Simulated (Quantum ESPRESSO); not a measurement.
# Energy of parallel magnetisation in orthorhombic CaFe₂As₂ from the Fermi levels of fixed-moment calculations

## What is wanted

A fixed-spin-moment calculation forces a chosen magnetic moment on a crystal by filling the two spin channels to separate Fermi levels. For CaFe₂As₂ in its orthorhombic phase, space group Fmmm, a group modelling its magnetism wants the energy gained as the iron moments grow in parallel. Subtracting total energies gives that gain directly. The Fermi levels offer a second route, which also yields the slope of the energy curve at each moment from a single run. The task is to show that half the difference of the levels is this slope, and to recover from the differences alone the energy at the fourth non-zero moment of a series.

Experiments report antiferromagnetic order in this compound. The energy below therefore belongs to a constrained parallel state, not to the magnetic ground state.

## Why the Fermi levels give the slope

Let $f_{i\sigma}$ be the occupation of state $i$ with spin $\sigma$, and $\varepsilon_{i\sigma}$ its level. Janak's theorem states that

$$\frac{\partial E_{\rm tot}}{\partial f_{i\sigma}}=\varepsilon_{i\sigma}.$$

In a metal the occupations are smeared, and the quantity that is minimised is the free energy $E=E_{\rm tot}+G$, where $G$ is the smearing term and depends on the occupations only. Minimising at fixed $N_\uparrow$ and $N_\downarrow$ needs one Lagrange multiplier for each spin, and these multipliers are the two Fermi levels:

$$\varepsilon_{i\sigma}+\frac{\partial G}{\partial f_{i\sigma}}=E_{F\sigma}.$$

Every state of one spin thus has the same derivative, and a change of the occupations costs

$$dE=\sum_{\sigma}E_{F\sigma}\sum_i df_{i\sigma}=E_{F\uparrow}\,dN_\uparrow+E_{F\downarrow}\,dN_\downarrow .$$

With $M=N_\uparrow-N_\downarrow$, the moment in Bohr magnetons, and $N$ fixed,

$$N_\uparrow=\frac{N+M}{2},\qquad N_\downarrow=\frac{N-M}{2},$$

so that $dN_\uparrow=dM/2$ and $dN_\downarrow=-dM/2$. Hence

$$h(M)\equiv\frac{dE}{dM}=\frac{E_{F\uparrow}-E_{F\downarrow}}{2}.$$

The result holds for the free energy, not for an energy extrapolated to zero smearing. A field $B$ along the moment adds $-\mu_B B M$; the sum is stationary when $\mu_B B=h$. Without spin-orbit coupling, exchanging up and down leaves the energy unchanged, so $E(M)=E(-M)$ and $h(0)=0$.

## From slopes to an energy

On one continuous branch of solutions,

$$E(M)-E(0)=\int_0^M h(M')\,dM'.$$

The trapezoid rule replaces $h$ by a chord in each interval. Expanding about the midpoint, where odd terms cancel, gives for one interval

$$\text{chord area}-\text{true area}=\delta M\left(h+\frac{h''\delta M^2}{8}\right)-\left(h\,\delta M+\frac{h''\delta M^3}{24}\right)=\frac{h''\delta M^3}{12},$$

up to terms in $\delta M^5$. Summed over a fixed range, the error is $c\,\delta M^2$ plus terms in $\delta M^4$. Doubling the step makes the leading part four times as large, so it drops out of

$$E_S=E_T+\frac{E_T-E_{T,2}}{3},$$

where $E_T$ uses every point and $E_{T,2}$ every second one. Inserting the two trapezoid sums for four intervals gives Simpson's rule,

$$E_S=\frac{\delta M}{3}\left[h_0+4h_1+2h_2+4h_3+h_4\right],$$

with an error of order $\delta M^4$, provided $h$ is smooth on the scale of the step.

## Working

| quantity | symbol | value | unit | origin |
| --- | --- | --- | --- | --- |
| step of the moment | $\delta M$ | 0.643 | μB | set in the calculation |

Constants: $\mu_B$ = 5.7884×10⁻⁵ eV/T.

Difference of the Fermi levels, up less down, against the fixed moment per cell (computed: Quantum ESPRESSO, LDA, k mesh 8×8×8, total moment held fixed by two Fermi levels, smearing 0.05 eV):

| point | M (μB) | E_F↑ − E_F↓ (meV) |
| --- | --- | --- |
| 0 | 0 | 0 |
| 1 | 0.6430 | −123.2 |
| 2 | 1.286 | −151.2 |
| 3 | 1.929 | −28.49 |
| 4 | 2.572 | −14.14 |

The differences are negative at every non-zero moment listed, so in the cell used here the free energy falls with growing moment at each of these points. Between the points the table does not give the slope. At the last point the field that makes the energy stationary is

$$B_4=\frac{E_{F\uparrow}-E_{F\downarrow}}{2\mu_B}=\frac{-14.14\times10^{-3}\ \text{eV}}{2\times5.7884\times10^{-5}\ \text{eV/T}}=-122.1\ \text{T}.$$

The minus sign means that the field must oppose the moment. Stationary does not yet mean stable: the field holds the moment only if $h$ rises with $M$ there. The series was continued to larger moments, which are not listed, and at the next one the slope is more negative again, which speaks against a stable point. The energy is still falling here, so a free parallel solution lies at a larger moment.

The trapezoid rule, with $h_0=0$ and the factor one half taken outside the bracket, gives

$$E_T=\frac{0.6430}{2}\left[-123.2-151.2-28.49-\frac{14.14}{2}\right]\text{meV}=-99.65\ \text{meV}.$$

With every second point,

$$E_{T,2}=\frac{2\times0.6430}{2}\left[-151.2-\frac{14.14}{2}\right]\text{meV}=-101.8\ \text{meV}.$$

The correction from halving the step is

$$\delta_T=\frac{E_T-E_{T,2}}{3}=\frac{-99.65+101.8}{3}\ \text{meV}=0.717\ \text{meV}.$$

Simpson's rule, worked directly, gives

$$E_S=\frac{0.6430}{3}\times\frac{4(-123.2)+2(-151.2)+4(-28.49)-14.14}{2}\ \text{meV}=-98.95\ \text{meV},$$

which is $E_T+\delta_T$ within rounding.

## The answer and its doubt

| quantity | model | reference value | unit | model less reference |
| --- | --- | --- | --- | --- |
| free energy at the last moment less that at zero, trapezoid | −99.65 | −101.2 (a) | meV | +1.5 (+1.5 %) |
| free energy at the last moment less that at zero, Simpson | −98.95 | −101.2 (a) | meV | +2.2 (+2.2 %) |

(a) Full calculation: Quantum ESPRESSO, LDA, k mesh 8×8×8, difference of self-consistent free energies, smearing 0.05 eV.

The Fermi levels recover the energy gain as about 100 meV per cell. The three sums spread over about 3 meV, but this is not a safe size for the integration error: a single interval misses by up to about 6 meV, and the total comes closer only because the misses partly cancel. The reference is the difference of free energies computed directly with the same functional and k mesh. Errors of the LDA or of the mesh therefore enter both sides alike. They can still act on the miss indirectly, because they shape $h(M)$: a coarse mesh may put bends into the curve that a wide step passes over, and no denser mesh is compared here. The comparison tests the identity and the integration together, not the energy of the real crystal.

For the real crystal the structure matters too. All points use one fixed cell, which is not relaxed within the LDA: with the moment left free, the calculation finds it under strong tension, so the LDA would contract it. Iron moments in such compounds depend on the volume and on the height of the arsenic atoms above the iron planes. The gain of about 100 meV, and the fall of the energy from the unpolarised state, therefore belong to this cell and may change in a relaxed one.

Both estimates in the table are too shallow, the trapezoid value by 1.5 meV and Simpson's by 2.2 meV. The coarse trapezoid sum lies only 0.6 meV from the reference, on the other side, but this is an accident of cancelling errors. The correction $\delta_T$ has the wrong sign: it moves the estimate away from the reference. The expansion behind it needs a slope that is smooth on the scale of the step, and the errors of the single intervals show that this condition is not met.

The trapezoid miss is what remains of two larger errors of opposite sign. Taken interval by interval, the free energies of the full calculation show that the chord makes the gain too small by about 6 meV between the first and second non-zero moments, and too large by about 4 meV between the third and fourth. In the other two intervals the chord is nearly exact, even where the slope changes most. Additional runs therefore belong first at the midpoints of the second and fourth intervals.

A jump between branches of solutions would also spoil the result, since the integral would miss any step in the free energy. The data do not exclude one. The iron moments cannot decide it: the two iron atoms of the cell are equivalent and carry almost the whole moment, so fixing $M$ largely fixes them.

The interval errors say more. Between the third and fourth non-zero moments the chord gives a gain of 0.6430 × (28.49 + 14.14) / 4 = 6.85 meV. The full calculation gives about 4 meV less, 6.85 − 4 = 2.85 meV. This corresponds to a mean difference of the Fermi levels of about 2 × 2.85 / 0.6430 = 8.86 meV in size, smaller than the tabulated value at either end. On one continuous branch the slope must therefore become weaker inside the interval than at both ends, and it may come near zero or even cross it.

Between the first and second non-zero moments the opposite happens. The chord gives 0.6430 × (123.2 + 151.2) / 4 = 44.1 meV and the full calculation about 6 meV more, 44.1 + 6 = 50.1 meV. The mean difference is then about 2 × 50.1 / 0.6430 = 156 meV in size, larger than at either end. In each of these two intervals either the slope turns or the free energy has a step, and the five points cannot tell which. A finer step would cure the first, but not the second.

Measured cost of this study's runs, whether or not they are used above (Quantum ESPRESSO's pw.x, SCF, LDA, spin-polarised, CaFe2As2, 5 atoms, k-mesh 8×8×8, cutoff 544.2 eV): 12 runs, 2.6 to 3 min each, on 4 MPI ranks of Arm Neoverse V1, shared host.

[Starting structures of one or more of these runs were taken from the Materials Project.]

[This study's Quantum ESPRESSO runs used version 7.5.]
